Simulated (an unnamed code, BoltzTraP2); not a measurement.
# Selenium: band edges, effective masses and transport

Aim: where do the bands of Selenium have their extrema, how heavy are electrons and holes, and what Seebeck coefficient follows?

Method: DFT PBE, scalar-relativistic, plane waves, PAW, in the unnamed code.

### Step 1. Starting point

Symmetry: P3_121, No. 152, trigonal system. Conventional cell: a = 4.366 Å, b = 4.366 Å, c = 4.954 Å, α = 90.00°, β = 90.00°, γ = 120.00°. Nearest to Se lie 2 Se at 2.37 Å.

### Step 2. A first look on a coarse mesh

A coarse mesh with broad smearing shows cheaply whether there is a gap and how far the cell is from rest. The later settings follow from it.

File input.yaml:

```yaml
crystal:
  lattice:
    - [4.3662, 0.0, 0.0]
    - [-2.1831, 3.78124, 0.0]
    - [0.0, 0.0, 4.9536]
  atoms:
    - { symbol: Se, position: [0.2254, 0.0, 0.333333] }
    - { symbol: Se, position: [0.0, 0.2254, 0.666667] }
    - { symbol: Se, position: [0.7746, 0.7746, 0.0] }
kpoints:
  mp_grid: { grid: [6, 6, 4] }
hamiltonian:
  xc: pbe
scf:
  occupations: { method: gaussian, width: 0.1 }
output:
  forces: true
  stress: true
  eigenvalues: true
```

Launch:

```console
$ dft run input.yaml --threads 2 --pin off --max-ram 5120MiB --backend cpu --events-out ev --progress --plain --runs-dir out
```

Numbers of over 12 decimals in the logs are rounded to 6 here.

What it wrote:

```text
Warning: the atoms were moved onto the symmetric positions of the space group found under crystal.symmetry.tolerance 1.0e-5 (fractional; no operation is sought that the atoms, as they stand in a round, miss by more than twice it, and no atom is moved by as much as it), and the run uses the moved positions. Before a round's move an operation carried an atom to 3.30e-6 Å from where it should land, the largest such dist [...]
Engine: dft, x86_64-unknown-linux-gnu
Pseudopotentials: kind: paw
Pseudopotential: Se, paw, valence charge 16, recommended cutoff 420 eV (normal), Se.paw
Functional definition: PBE
  parameter kappa = 0.804
  parameter beta = 0.066725
  exchange = pbe_x(kappa = kappa, mu = beta*pi^2/3)
  correlation = pbe_c(beta = beta)
Crystal: 3 atoms, lattice volume = 81.782 Å³
Basis set: ecut = 420 eV, 1583 PW (Γ), exchange–correlation on 60×60×72 points (8 copies of the dense FFT grid, shifted against one another)
Bands: 29, of which v1, the nominal top of the filled ones, is band 24 counted from 1 (23 counted from 0)
Symmetry: 6 space group operations
Space group: P3121 (ITA 152), of the structure as read, at distance tolerance 4.3e-5 Å
k-points: 24 of 144 (time reversal used)
Non-local potential: Se, projectors of the file, l = 0: 2, l = 1: 2, l = 2: 3, l = 3: 1
PAW form: soft (Blöchl's): semilocal exchange-correlation on the pseudo side does not see the compensation charge
PAW one-centre angular grid: Se, 590 points (default); XC on 64 Gauss nodes
Initial density: superposition of atomic densities (neutral atoms: chi_scale 0, normalization atom), corrected by the library's trained network
Initial wavefunctions: pseudopotential atomic-orbital guess
Functional: x = pbe(κ = 0.804, μ = 0.219515), c = pbe(β = 0.066725)
SCF iter   1: F=—  HF=-16407.196946 eV  |F-HF|=—  |Δ(HF+E_count)|=         —  Δρ=1.31e-3  dr2=9.11e-4  ethr=1.77e-3  ⟨swp⟩=5.5  Hψ=2847  notcnv=0
preconditioner: auto → Resta (q_TF=auto, 2.496 Å⁻¹)  ε∞=3.8  [insulator: Δε(μ)=1.016 eV  Ē_g=10.447 eV  σ=0.100 eV  W_gap=1.00  n_scr=20 (ndim 8)  ℏωp=17.4 eV  f_vac=0.095  D(μ)=0.00/eV (n_scr^D=0)  ε∞_Penn≈3.8]
SCF iter   2: F=—  HF=-16407.197317 eV  |F-HF|=—  |Δ(HF+E_count)|=   3.71e-4  Δρ=7.94e-4  dr2=3.31e-4  ethr=1.90e-6  ⟨swp⟩=2.0  Hψ=1464  notcnv=0
SCF iter   3: F=—  HF=-16407.197667 eV  |F-HF|=—  |Δ(HF+E_count)|=   3.50e-4  Δρ=2.56e-4  dr2=4.31e-5  ethr=6.90e-7  ⟨swp⟩=3.0  Hψ=1248  notcnv=0
SCF iter   4: F=—  HF=-16407.197725 eV  |F-HF|=—  |Δ(HF+E_count)|=   5.80e-5  Δρ=7.11e-5  dr2=2.69e-6  ethr=8.97e-8  ⟨swp⟩=2.0  Hψ=888  notcnv=0
SCF iter   5: F=—  HF=-16407.197727 eV  |F-HF|=—  |Δ(HF+E_count)|=   2.23e-6  Δρ=1.82e-5  dr2=3.50e-7  ethr=5.61e-9  ⟨swp⟩=2.0  Hψ=1248  notcnv=0
SCF iter   6: F=-16407.197727 eV  HF=-16407.197727 eV  |F-HF|=5.28e-8  |Δ(HF+E_count)|=   2.34e-8  Δρ=6.87e-6  dr2=4.56e-8  ethr=2.08e-10  ⟨swp⟩=7.7  Hψ=3204  notcnv=0
SCF 1 converged in 6 iterations: F = -16407.197727 eV  dr2 = 4.56e-8
  greatest PAW one-centre occupation: 1.000 electrons in one spin orbital (limit 2), on the Se atom at site 2 (counted from 0), in its partial waves of l = 2
SCF converged after 6 iterations
Free energy (F): -16407.197727 eV
Harris-Foulkes:  -16407.197727 eV  (|F-HF|=5.28e-8)
Internal energy: -16407.197727 eV  (E = F + TS)
E sigma→0 (E₀):  -16407.197727 eV
Fermi energy:    7.411462 eV
--- Per-component energies (eV) ---
  E_band       = -1226.157565
  E_kinetic    = 352.248115
  E_local      = -7739.591719  (includes V_loc(G=0)·N_el)
  E_nonlocal   = -1783.309911
  E_hartree    = 3792.017635
  E_xc         = -311.142207
  E_vxc        = -292.413199  (∫ρ·V_xc dr)
  E_paw        = -5735.843115  (= ΣΔE_a)
  E_vpaw       = 652.867311  (= ΣTr[D̂ρ^β])
  E_aug_tail   = -0.001813  (compensation charges beyond the density's cutoff)
  E_ewald      = -4981.574713
  E_smearing   = -0.000000  (= −TS)
  E_closure    = 0.000000  (closes the sum)
  Σ components = -16407.197727   (vs F -16407.197727, Δ=0.00e0)
--- Forces (eV/Å), atoms counted from 1 ---
  atom   1  Se     0.40203950    -0.00000000     0.00000000
  atom   2  Se    -0.20101975     0.34817642    -0.00000000
  atom   3  Se    -0.20101975    -0.34817642    -0.00000000
  max |Σ_I F_I| component: 1.11e-16 eV/Å
--- Stress (GPa, compression-positive) ---
        2.194259       0.000000      -0.000000
        0.000000       2.194259      -0.000000
       -0.000000       0.000000       3.968919
  P = ⅓ Tr σ = 2.7858 GPa (27.858 kbar)
--- Band table (eV; the first three rows and the last of 24) ---
  k-point 0: bands = [... 20 lower, 3.1276, 4.8407, 4.8407, 6.4748, 8.7742, 8.7742, 9.0499, 13.0562, ... 1 higher]
  k-point 1: bands = [... 20 lower, 3.3871, 4.9382, 5.3151, 6.0499, 8.3433, 8.4142, 8.5846, 13.6336, ... 1 higher]
  k-point 2: bands = [... 20 lower, 3.4990, 5.3385, 5.3385, 5.7607, 8.0995, 8.0995, 8.1673, 13.1688, ... 1 higher]
  k-point 23: bands = [... 20 lower, 1.9338, 5.8992, 6.6687, 6.6687, 7.9213, 9.6009, 9.6009, 13.5512, ... 1 higher]
```

The job ended after 0.88 s (2 threads of AMD EPYC 9R45, shared host; peak memory 0.38 GiB).

A gap read on the k-mesh alone can miss the band edges.

Numbers from this step:

```yaml
free_energy: -16407.1977 eV
pressure: 2.786 GPa
energy_per_atom: -5469.0659 eV
volume_per_atom: 27.26 Å³
vbm_k: 0, -0.5, -0.5
cbm_k: 0.3333, 0.3333, -0.5
gap_on_the_ground_state_mesh: 1.024 eV
direct_gap_on_the_ground_state_mesh: 1.253 eV
```

Force by atom:

| atom | x (eV/Å) | y (eV/Å) | z (eV/Å) | size |
| --- | --- | --- | --- | --- |
| Se1 | 0.402 | 0.000 | 0.000 | 0.402 |
| Se2 | -0.201 | 0.348 | 0.000 | 0.402 |
| Se3 | -0.201 | -0.348 | 0.000 | 0.402 |

The cell starts compressed (2.8 GPa), and the mesh shows a gap of 1.02 eV.

### Step 3. Relaxing the structure

Band edges move by tens of meV for each per cent of volume, so cell and ions are relaxed before anything is read from the bands.

input.yaml, the sections that differ from step 2:

```yaml
kpoints:
  mp_grid: { grid: [9, 9, 6] }
scf:
  occupations: { method: gaussian, width: 0.02 }
output:
  forces: true
  stress: true
  eigenvalues: true
  write_density: true
  write_potential: true
  elf: true
  volumetric_format: npy
relax:
  adjacent_minimum: "off"
  f_tol: 0.005
  max_steps: 80
  cell: { stress_tol: 0.05 }
# crystal, hamiltonian: as in step 2
```

What it wrote:

```text
[...]
Crystal: 3 atoms, lattice volume = 81.782 Å³
Basis set: ecut = 420 eV, 1583 PW (Γ), exchange–correlation on 60×60×72 points (8 copies of the dense FFT grid, shifted against one another)
Bands: 29, of which v1, the nominal top of the filled ones, is band 24 counted from 1 (23 counted from 0)
Symmetry: 6 space group operations
[...]
k-points: 62 of 486 (time reversal used)
[...]
SCF iter   1: F=—  HF=-16407.198521 eV  |F-HF|=—  |Δ(HF+E_count)|=         —  Δρ=1.32e-3  dr2=9.10e-4  ethr=1.77e-3  ⟨swp⟩=6.2  Hψ=7834  notcnv=0
[...]
SCF iter   6: F=-16407.199318 eV  HF=-16407.199318 eV  |F-HF|=4.92e-8  |Δ(HF+E_count)|=   5.45e-8  Δρ=6.95e-6  dr2=4.78e-8  ethr=2.08e-10  ⟨swp⟩=11.2  Hψ=15576  notcnv=0
SCF 1 converged in 6 iterations: F = -16407.199318 eV  dr2 = 4.78e-8
[...]
relax step   1: F+E_penalty+E_count = -16407.19931765 eV  Δ(F+E_penalty+E_count) = +0.000e0 eV  max|allowed force component| = 4.013e-1 eV/Å  Δτ_max = 0.0000 Å  P = +2.780 GPa  Ω = 81.782 Å³  (6 SCF iters, dr2 threshold 1.00e-7 eV, accepted)
Crystal: 3 atoms, lattice volume = 89.263 Å³
Basis set: ecut = 420 eV, 1763 PW (Γ), exchange–correlation on 60×60×72 points (8 copies of the dense FFT grid, shifted against one another)
[...]
iter 1 solved again at ethr=1.13e-5 eV; its pass at ethr=3.10e-3 eV (dr2=5.42e-3 eV) is discarded
[...]
SCF iter   6: F=-16407.233808 eV  HF=-16407.233808 eV  |F-HF|=1.70e-7  |Δ(HF+E_count)|=   1.59e-6  Δρ=1.07e-5  dr2=8.88e-8  ethr=6.25e-10  ⟨swp⟩=12.0  Hψ=18081  notcnv=0
SCF 2 converged in 6 iterations: F = -16407.233808 eV  dr2 = 8.88e-8
relax step   2: F+E_penalty+E_count = -16407.23380836 eV  Δ(F+E_penalty+E_count) = -3.449e-2 eV  max|allowed force component| = 7.914e-3 eV/Å  Δτ_max = 0.0293 Å  P = -0.356 GPa  Ω = 89.263 Å³  energy of the carried Pulay correction = -4.209e-4 eV  (6 SCF iters, dr2 threshold 3.00e-7 eV, accepted)
Crystal: 3 atoms, lattice volume = 88.245 Å³
Basis set: ecut = 420 eV, 1739 PW (Γ), exchange–correlation on 60×60×72 points (8 copies of the dense FFT grid, shifted against one another)
[...]
SCF iter   5: F=-16407.236799 eV  HF=-16407.236798 eV  |F-HF|=1.67e-7  |Δ(HF+E_count)|=   8.08e-7  Δρ=1.25e-5  dr2=1.82e-7  ethr=6.25e-10  ⟨swp⟩=10.0  Hψ=16012  notcnv=0
SCF 3 converged in 5 iterations: F = -16407.236799 eV  dr2 = 1.82e-7
  Residual-converged pass: ⟨swp⟩=1.0  Hψ=2046  notcnv=0  max |occ|·‖R‖ = 7.0e-9 eV (tolerance 1.0e-8 eV)  dr2=1.82e-7  dr2_onsite=8.63e-8  max |Δocc| = 1.5e-268
[...]
relax step   3: F+E_penalty+E_count = -16407.23679855 eV  Δ(F+E_penalty+E_count) = -2.990e-3 eV  max|allowed force component| = 1.563e-2 eV/Å  Δτ_max = 0.0082 Å  P = -0.061 GPa  Ω = 88.245 Å³  energy of the carried Pulay correction = -3.658e-4 eV  (5 SCF iters, dr2 threshold 3.00e-7 eV, accepted)
[...]
relax step   4: F+E_penalty+E_count = -16407.23700429 eV  Δ(F+E_penalty+E_count) = -2.057e-4 eV  max|allowed force component| = 9.831e-3 eV/Å  Δτ_max = 0.0007 Å  P = +0.005 GPa  Ω = 88.327 Å³  energy of the carried Pulay correction = -3.703e-4 eV  (4 SCF iters, dr2 threshold 9.68e-8 eV, accepted)
[...]
relax step   5: F+E_penalty+E_count = -16407.23716745 eV  Δ(F+E_penalty+E_count) = -1.632e-4 eV  max|allowed force component| = 1.383e-3 eV/Å  Δτ_max = 0.0034 Å  P = +0.045 GPa  Ω = 88.786 Å³  energy of the carried Pulay correction = -3.951e-4 eV  (6 SCF iters, dr2 threshold 6.04e-9 eV, accepted)
[...]
relax step   6: F+E_penalty+E_count = -16407.23723300 eV  Δ(F+E_penalty+E_count) = -6.555e-5 eV  max|allowed force component| = 2.295e-4 eV/Å  Δτ_max = 0.0038 Å  P = +0.009 GPa  Ω = 89.353 Å³  energy of the carried Pulay correction = -4.257e-4 eV  (5 SCF iters, dr2 threshold 8.43e-9 eV, accepted)
Basis set: ecut = 420 eV, 1787 PW (Γ), exchange–correlation on 64×64×72 points (8 copies of the dense FFT grid, shifted against one another)
[...]
SCF iter   7: F=-16407.237598 eV  HF=-16407.237598 eV  |F-HF|=7.28e-12  |Δ(HF+E_count)|=   1.30e-9  Δρ=1.34e-7  dr2=2.76e-11  ethr=1.00e-12  ⟨swp⟩=6.0  Hψ=8986  notcnv=0
SCF 7 converged in 7 iterations: F = -16407.237598 eV  dr2 = 2.76e-11
relax step   7: F+E_penalty+E_count = -16407.23759793 eV  Δ(F+E_penalty+E_count) = -3.649e-4 eV  max|allowed force component| = 7.032e-5 eV/Å  Δτ_max = 0.0000 Å  P = +0.006 GPa  Ω = 89.353 Å³  stress off target by 8.98e-3 GPa  SCF on the basis re-selected at this cell (its energy is not comparable with the rows above)  (7 SCF iters)
basis re-selected at this cell: Δ(F+E_penalty+E_count) = -3.649e-4 eV, ΔP = -0.003 GPa vs the last step (what re-selecting the basis moved, of the pressure what is left beyond the Pulay correction that the steps carried, after the strain that the cell walked since its last selection, with what the two solves' SCF thresholds leave and, on support functions, any second-order correction that the steps lacked; it is no measure of the basis error at this ecutwfc). The dense FFT grid was sized anew with the basis: this SCF ran on 32×32×36 points, the steps before it on 30×30×36, so part of this shift can come from that change (see relax.cell in the input reference). [rest of the remark cut]
SCF converged after 7 iterations
Free energy (F): -16407.237598 eV
[...]
Internal energy: -16407.237598 eV  (E = F + TS)
E sigma→0 (E₀):  -16407.237598 eV
Fermi energy:    6.197018 eV
[...]
--- Forces (eV/Å), atoms counted from 1 ---
  atom   1  Se    -0.00007032    -0.00000000    -0.00000000
  atom   2  Se     0.00003516    -0.00006090     0.00000000
  atom   3  Se     0.00003516     0.00006090    -0.00000000
  max |Σ_I F_I| component: 7.58e-17 eV/Å
--- Stress (GPa, compression-positive) ---
        0.008977      -0.000000      -0.000000
        0.000000       0.008977      -0.000000
       -0.000000      -0.000000      -0.000089
  P = ⅓ Tr σ = 0.0060 GPa (0.060 kbar)
--- Band table (eV; the first three rows and the last of 62) ---
  k-point 0: bands = [... 20 lower, 2.2658, 3.8435, 3.8435, 5.3793, 7.6220, 7.6220, 7.9844, 11.5735, ... 1 higher]
  k-point 1: bands = [... 20 lower, 2.3179, 3.9017, 4.0801, 5.1825, 7.4286, 7.4528, 7.7534, 12.1739, ... 1 higher]
  k-point 2: bands = [... 20 lower, 2.4263, 4.1094, 4.5062, 4.7520, 7.1266, 7.1591, 7.3456, 12.4297, ... 1 higher]
  k-point 61: bands = [... 20 lower, 1.2103, 4.8198, 5.4679, 5.4679, 6.7163, 8.4246, 8.4246, 12.3511, ... 1 higher]
--- Relaxed structure (6 steps of the walk, 6 accepted, 1 SCFs on fresh bases) ---
  F+E_penalty+E_count = -16407.23759793 eV   max|allowed force component| = 7.032e-5 eV/Å   (the final SCF, on the basis selected at the relaxed cell)
  cell:  # Å, volume = 89.3527 Å³
    - [4.522412, 0, 3.0321490661561005e-17]
    - [-2.261206, 3.916524, -1.5160745330780506e-17]
    - [3.4400746297652755e-17, 0, 5.044714]
  atoms:
    - { symbol: Se, position: [0.218766, 0, 0.333333] }
    - { symbol: Se, position: [-5.0711498665306684e-18, 0.218766, 0.666667] }
    - { symbol: Se, position: [0.781234, 0.781234, 3.748263419702519e-19] }
```

It took 17 s on 2 threads; peak memory 0.49 GiB.

The steps of the relaxation:

| step | energy less that of the first step (eV) | largest force component (eV/Å) | pressure (GPa) | volume (Å³) |
| --- | --- | --- | --- | --- |
| 1 | 0.0000 | 0.4013 | 2.78 | 81.78 |
| 2 | -0.0345 | 0.0079 | -0.36 | 89.26 |
| 3 | -0.0375 | 0.0156 | -0.06 | 88.24 |
| 4 | -0.0377 | 0.0098 | 0.01 | 88.33 |
| 5 | -0.0378 | 0.0014 | 0.05 | 88.79 |
| 6 | -0.0379 | 0.0002 | 0.01 | 89.35 |
| 7* | -0.0383 | 0.0001 | 0.01 | 89.35 |

Relaxation steps marked * repeat the geometry before them on a plane-wave basis chosen anew for their cell, so energy and pressure can jump there.

Forces are held to the 6 operations that the run works with; a distortion that breaks them can't arise in this run.

| conventional cell, symmetrised | before | after | change |
| --- | --- | --- | --- |
| a (Å) | 4.366 | 4.522 | +3.6 % |
| b (Å) | 4.366 | 4.522 | +3.6 % |
| c (Å) | 4.954 | 5.045 | +1.8 % |
| volume (Å³/atom) | 27.26 | 29.78 | +9.3 % |

The atoms that moved most (Å, as changes of fractional coordinates times the final cell):

| atom | dx | dy | dz | length |
| --- | --- | --- | --- | --- |
| Se1 | -0.030 | 0.000 | 0.000 | 0.030 |
| Se2 | 0.015 | -0.026 | 0.000 | 0.030 |
| Se3 | 0.015 | 0.026 | 0.000 | 0.030 |

Final coordinates:

```xyz
3
Lattice="4.5224 0.0000 0.0000 -2.2612 3.9165 0.0000 0.0000 0.0000 5.0447" Properties=species:S:1:pos:R:3 pbc="T T T"
Se    0.9893    0.0000    1.6816
Se   -0.4947    0.8568    3.3631
Se    1.7665    3.0597    0.0000
```

Numbers from this step:

```
free energy                         : -16407.2376 eV
pressure                            : 0.005955 GPa
energy per atom                     : -5469.0792 eV
volume per atom                     : 29.78 Å³
VBM k                               : 0.1111, 0.4444, -0.5
gap on the ground-state mesh        : 1.039 eV
direct gap on the ground-state mesh : 1.248 eV
```

ELF in the ac plane at fractional y = 0.000, with atoms of Se within 0.2 Å of it. It is the smooth field of the valence electrons, not physical close to the nuclei.

Ten even steps from '_' (0.01) to '@' (0.82), each cell a mean:
```
**++--..________--**%%%%%%##
**++::..________::==**##%%%%
##++::..________..--++##%%%%
**++::..________::++##%%%%##
**++--....____..==%%@@@@%%##
**++====--::____==%%@@@@%%##
##########**--..::##@@@@%%##
##%%%%%%@@@@**::..--**##****
####++++##@@@@++..__..::--++
****--::++@@@@**..______::==
####==--**@@@@**..____..::==
##%%%%##@@@@%%--__::==++++**
####%%%%%%##==....++%%%%####
****++++++==..__--%%@@@@%%##
**++--::....____==%%@@@@%%##
```
Columns run along a (4.5 Å), rows up along c (5.0 Å). Atoms in or near the plane, at fractional coordinates: Se at (0.22, 0.33).

Valence density in the ac plane at fractional y = 0.000, with atoms of Se within 0.2 Å of it. It is the smooth field of the valence electrons, not physical close to the nuclei.

Ten steps, logarithmic in the rise over the least value, from '0' (0 e/Å³) to '9' (34 e/Å³), each cell a mean:
```
11000000001222
11000000001122
11000000001122
11000000001222
11000000001222
11100000001222
11111000001111
12332100000011
23676310000001
25898410000001
24797310000001
12454210000011
11221100000111
11110000001122
11000000001222
```
Columns run along a (4.5 Å), rows up along c (5.0 Å). Atoms in or near the plane, at fractional coordinates: Se at (0.22, 0.33).

Electrostatic potential energy in the ac plane at fractional y = 0.000, with atoms of Se within 0.2 Å of it. With pseudopotentials it is smooth inside the atoms' cores, unlike the true potential.

Ten even steps from '0' (-15 eV) to '9' (10 eV), each cell a mean:
```
57999999987312
68999999997644
78999999998655
68999999987423
47899999987301
57888999997412
66656899998655
62000489999887
30231068999987
20454048999997
20343058999997
51000279999987
65324689998766
57778899998533
47899999987301
```
Columns run along a (4.5 Å; values clipped at the 3rd and 97th percentile), rows up along c (5.0 Å). Atoms in or near the plane, at fractional coordinates: Se at (0.22, 0.33).

### Step 4. Relaxation

This relaxation starts from the cell in which the run before ended, with a plane-wave basis chosen for that cell.

input.yaml, the sections that differ from step 3:

```yaml
crystal:
  lattice:
    - [4.5224123658, 0.0, 0.0]
    - [-2.2612061829, 3.9165239952, 0.0]
    - [0.0, 0.0, 5.0447135253]
  atoms:
    - { symbol: Se, position: [0.2187656586, 0.0, 0.3333333333] }
    - { symbol: Se, position: [0.0, 0.2187656586, 0.6666666667] }
    - { symbol: Se, position: [0.7812343414, 0.7812343414, 0.0] }
# kpoints, hamiltonian, scf, output, relax: as in step 3
```

What it wrote:

```text
[...]
Crystal: 3 atoms, lattice volume = 89.353 Å³
Basis set: ecut = 420 eV, 1787 PW (Γ), exchange–correlation on 64×64×72 points (8 copies of the dense FFT grid, shifted against one another)
Bands: 29, of which v1, the nominal top of the filled ones, is band 24 counted from 1 (23 counted from 0)
Symmetry: 6 space group operations
[...]
k-points: 62 of 486 (time reversal used)
[...]
--- Relaxed structure (1 steps of the walk, 1 accepted, 1 SCFs on fresh bases) ---
[...]
cell:  # Å, volume = 89.3527 Å³
    - [4.522412, 0.0, 0.0]
    - [-2.261206, 3.916524, 0.0]
    - [0.0, 0.0, 5.0447135253]
  atoms:
    - { symbol: Se, position: [0.2187656586, 0.0, 0.333333] }
    - { symbol: Se, position: [0.0, 0.2187656586, 0.666667] }
    - { symbol: Se, position: [0.781234, 0.781234, 0.0] }
[key lines of the parts left out:]
SCF converged after 6 iterations
Free energy (F): -16407.237598 eV
Fermi energy:    6.197022 eV
P = ⅓ Tr σ = 0.0060 GPa (0.060 kbar)
```

It took 5.1 s on 2 threads; peak memory 0.48 GiB; 10 s of CPU time.

Little changed from the start: no atom moved by 0.005 Å and no cell edge by 0.1 %.

This step gave:

```
pressure : 0.005958 GPa
```

### Step 5. Tight relaxation

The runs that follow take small differences, which need a base closer to rest than an ordinary relaxation gives.

input.yaml, the sections that differ from step 4:

```yaml
scf:
  occupations: { method: fixed }
output:
  forces: true
  stress: true
  eigenvalues: true
relax:
  adjacent_minimum: "off"
  f_tol: 0.001
  max_steps: 60
  cell: { stress_tol: 0.01 }
# crystal, kpoints, hamiltonian: as in step 4
```

What it wrote:

```text
[...]
Crystal: 3 atoms, lattice volume = 89.353 Å³
Basis set: ecut = 420 eV, 1787 PW (Γ), exchange–correlation on 64×64×72 points (8 copies of the dense FFT grid, shifted against one another)
Bands: 29, of which v1, the nominal top of the filled ones, is band 24 counted from 1 (23 counted from 0)
Symmetry: 6 space group operations
[...]
k-points: 62 of 486 (time reversal used)
[...]
--- Relaxed structure (1 steps of the walk, 1 accepted, 1 SCFs on fresh bases) ---
[...]
cell:  # Å, volume = 89.3527 Å³
    - [4.522412, 0.0, 0.0]
    - [-2.261206, 3.916524, 0.0]
    - [0.0, 0.0, 5.0447135253]
  atoms:
    - { symbol: Se, position: [0.2187656586, 0.0, 0.333333] }
    - { symbol: Se, position: [0.0, 0.2187656586, 0.666667] }
    - { symbol: Se, position: [0.781234, 0.781234, 0.0] }
[key lines of the parts left out:]
SCF converged after 5 iterations
Free energy (F): -16407.237598 eV
Fermi energy:    5.677353 eV
P = ⅓ Tr σ = 0.0060 GPa (0.060 kbar)
```

Run time: 4.3 s. Hardware: 2 threads; peak memory 0.47 GiB.

Little changed from the start: no atom moved by 0.005 Å and no cell edge by 0.1 %.

Numbers from this step:

- pressure: 0.005957 GPa

(Part 1 of 3 ends here.)

[Launcher and loader lines and one remark on files are left out of these logs.]

[Logs are printed without paths, hosts, clocks, repeated set-up lines and the standing remarks that a program may print on its own settings, such as how far it seeks lower states.]

[Hosts, paths, dates, database ids (printed as entryN), source tags and the programs' standing remarks are cut or masked in the printed files.]
